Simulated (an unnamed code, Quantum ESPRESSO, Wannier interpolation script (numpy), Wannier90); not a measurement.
# Berry curvature and Hall response of NiPt, part 2 of 2

How large a transverse current does the Berry curvature of NiPt drive, and how does it follow the filling?

Quantum ESPRESSO and Wannier90; PBE, plane waves, spinors with spin–orbit coupling; Wannier interpolation.

So far. Step 9 (Sums over the zone): On the meshes from coarse to fine the spin Hall component z:xy at 300 K reads 1553, 1565 and 1559 (hbar/e) S/cm. The last step changes it by under 1 %, so at the Fermi energy the sum has settled for this model.

## 9. Sums over the zone (continued)

Sign(Ω) log10(1 + |Ω|/Å²), Ω along z of the filled states over k along [1.0, 0.0, 0.0] and k along [0.0, 1.0, 0.0].

Ten even steps from '_' (-0.97) to '@' (1.54), each cell a mean:
```
##++__::::------------..--++====**========------------..**##
::::::::::::::::....____--**##%%##================++****++--
..::::::::......::------==**##----==++**++++====++**####++::
::::::......::----========++..::----==**++======----****==--
----....::------============----------==============++====--
--::....------==========--==------==================++==----
--::__::--==========------==--====================++++====--
--....--==========--------========================****======
::__..==========--------========++++++==========--==++======
==++==++==++----==--========++******++======----------==##++
====@@**..==------========**%%@@##++======--------..::%%##==
==##%%::..--------======++##@@%%**========------==..**@@====
++##==----------======++******++========--==----++==++==++==
======++==--==========++++++========--------==========..__::
======****========================--------==========--....--
--====++++====================--==------==========--::__::--
----==++==================------==--==========------....::--
--====++==============----------============------::....----
--==****----======++**==----::..++========----::......::::::
::++####**++====++++**++==----##**==------::......::::::::..
--++****++================##%%##**--____....::::::::::::::::
##**..------------========**====++--..------------::::__++##
```
Columns: k along [1.0, 0.0, 0.0] from -0.5 to 0.5; rows upwards: k along [0.0, 1.0, 0.0] from -0.5 to 0.5.

Touching points found near the Fermi energy:

| k1 | k2 | k3 | lower band of the model | E - EF (eV) | Chern number (0: line or unresolved) |
| --- | --- | --- | --- | --- | --- |
| 0.0101 | 0.0101 | 0.0101 | 20 | -0.168 | 0 |
| 0.1913 | -0.3765 | 0.1913 | 18 | -0.057 | 0 |
| -0.3765 | 0.1913 | 0.1913 | 18 | -0.057 | 0 |
| 0.1913 | 0.1913 | -0.3765 | 18 | -0.057 | 0 |
| 0.3765 | -0.1913 | -0.1913 | 18 | -0.057 | 0 |
| -0.1913 | 0.3765 | -0.1913 | 18 | -0.057 | 0 |
| -0.1913 | -0.1913 | 0.3765 | 18 | -0.057 | 0 |
| 0.0288 | 0.0288 | 0.0288 | 21 | -0.172 | 1 |
| 0.0267 | 0.0267 | -0.328 | 21 | -0.028 | 1 |
| 0.0267 | -0.328 | 0.0267 | 21 | -0.028 | 1 |
| -0.328 | 0.0267 | 0.0267 | 21 | -0.028 | 1 |
| -0.1707 | 0.3866 | 0.3894 | 17 | -0.06 | 0 |
| 0.3866 | 0.3894 | -0.1707 | 17 | -0.06 | 0 |
| 0.3866 | -0.1707 | 0.3894 | 17 | -0.06 | 0 |
| -0.3186 | 0.0483 | -0.101 | 21 | 0.088 | 0 |
| 0.0483 | -0.3186 | -0.101 | 21 | 0.088 | 0 |
| 0.0483 | -0.101 | -0.3186 | 21 | 0.088 | 0 |
| -0.101 | 0.0483 | -0.3186 | 21 | 0.088 | 0 |
| -0.101 | -0.3186 | 0.0483 | 21 | 0.088 | 0 |
| -0.3186 | -0.101 | 0.0483 | 21 | 0.088 | 0 |
| -0.0483 | 0.3186 | 0.101 | 21 | 0.088 | 0 |
| 0.3186 | -0.0483 | 0.101 | 21 | 0.088 | 0 |
| 0.3186 | 0.101 | -0.0483 | 21 | 0.088 | 0 |
| 0.101 | 0.3186 | -0.0483 | 21 | 0.088 | 0 |
| 0.101 | -0.0483 | 0.3186 | 21 | 0.088 | 0 |
| -0.0483 | 0.101 | 0.3186 | 21 | 0.088 | 0 |
| 0.1107 | -0.3991 | -0.4088 | 17 | 0.033 | 1 |
| -0.3991 | 0.1107 | -0.4088 | 17 | 0.033 | 1 |
| -0.3991 | -0.4088 | 0.1107 | 17 | 0.033 | 1 |
| -0.0034 | -0.0034 | 0.4047 | 19 | -0.02 | 0 |
| -0.0034 | 0.4047 | -0.0034 | 19 | -0.02 | 0 |
| 0.4047 | -0.0034 | -0.0034 | 19 | -0.02 | 0 |
| -0.4476 | -0.3723 | -0.0342 | 20 | 0.11 | 1 |
| -0.3723 | -0.0342 | -0.4476 | 20 | 0.11 | 1 |
| -0.0342 | -0.3723 | -0.4476 | 20 | 0.11 | 1 |
| 0.447 | 0.447 | -0.3458 | 22 | -0.126 | -1 |
| -0.3458 | 0.447 | 0.447 | 22 | -0.126 | -1 |
| 0.447 | -0.3458 | 0.447 | 22 | -0.126 | -1 |
| 0.3629 | 0.3922 | -0.1055 | 16 | -0.196 | -1 |
| 0.3922 | -0.1055 | 0.3629 | 16 | -0.196 | -1 |

## 10. Spin Hall conductivity by postw90

postw90 gives one component by its own formula, as a check of size and sign.

File w.win:

```
(the same file with)
berry = true
berry_task = shc
shc_method = qiao
berry_kmesh = 14 14 14
shc_alpha = 3
shc_beta = 1
shc_gamma = 2
kubo_adpt_smr = false
kubo_smr_fixed_en_width = 0.02
fermi_energy_min = 19.7679
fermi_energy_max = 21.7679
fermi_energy_step = 0.1
```

Started as:

```bash
OMP_NUM_THREADS=1 mpirun -n 2 postw90.x w > shc.out
```

The component asked for, y:zx, has its spin off the axis of the moments.

T = 0 K, mesh [14, 14, 14]. Table of spin Hall conductivity, y:zx by shift of the Fermi energy, zero at the Fermi energy typed for the model:

| shift of the Fermi energy (eV) | spin Hall conductivity, y:zx ((hbar/e) S/cm) |
| --- | --- |
| -1.000 | 408 |
| -0.900 | -225 |
| -0.800 | 311 |
| -0.700 | -40.6 |
| -0.600 | 1156 |
| -0.500 | 1038 |
| -0.400 | 2149 |
| -0.300 | 1006 |
| -0.200 | 1107 |
| -0.100 | 785 |
| 0.000 | 678 |
| 0.100 | 1220 |
| 0.200 | 876 |
| 0.300 | 439 |
| 0.400 | 802 |
| 0.500 | 361 |
| 0.600 | 48.5 |
| 0.700 | 252 |
| 0.800 | -7 |
| 0.900 | 12.4 |
| 1.000 | 278 |

The scan is centred on the Fermi energy typed for the model. At zero temperature and on this coarse mesh it is a rough check: at zero shift it gives 678, and the dense sum at 300 K gave 745 for this component.

## 11. Summary of results

- state: ferromagnetic
- anomalous Hall conductivity at 300 K (yz, zx, xy): 0, 0, 168 S/cm
- anomalous Nernst conductivity at 300 K: 0, 0, -3.8 A/(m K), in doubt
- spin Hall conductivity z:xy (spin:current,field) at 300 K: 1559 (hbar/e) S/cm
- Wannier functions: 36, miss along the path 5.6 meV r.m.s. near the Fermi energy

In words: At 300 K the intrinsic Hall conductivity along the spin axis is 168 S/cm (in doubt, see below). The spin Hall conductivity z:xy is 1559 (hbar/e) S/cm, of the size found in the strongest spin Hall conductors. Within ±1.0 eV this spin Hall component is largest in size, about 1915, with the Fermi energy shifted by 0.15 eV; away from zero shift the mesh wasn't checked. In doubt: the Hall value (not converged in the mesh; on the coarsest mesh the averaging over the point group removed a part that isn't small against it) and the Nernst value (not converged in the mesh). A shift of the Fermi energy by ±0.1 eV moves the largest component between -2.1 and 608 S/cm, so doping, disorder or another functional can change it much. The curvature is concentrated in small spots (up to 216 Å² on the map), which is why the sums need dense meshes. The search found 15 touching points with a Chern number within 0.2 eV of the Fermi energy; their charges sum to +5, so the list is not whole. In the results only the spin Hall component with the spin along the moments is given; where spin–orbit splittings are small, it also hangs on the damping of close pairs (0.02 eV here). Only the intrinsic part is computed; wherever there are carriers, scattering adds side-jump and skew parts of either sign. The typed magnetic state was kept; it was not shown to be the lowest, and a real sample may order otherwise. The cell comes from a database of computed structures and need not be a phase that has been made.

[Logs and program files are shortened in this print: banners, set-up blocks, solver, clock and traceback lines can be left out without a mark of their own.]

[Logs are printed without paths, hosts, clocks, repeated set-up lines and the standing remarks that a program may print on its own settings, such as how far it seeks lower states.]

[Hosts, paths, dates, database ids (printed as entryN), source tags and the programs' standing remarks are cut or masked in the printed files.]

[Where a cell is said to come from a database of computed structures, the database is the Materials Project.]

[Lattice constants of own cells that a recipe calls measured were typed without a cited source.]

[This study's Quantum ESPRESSO runs used version 7.5.]
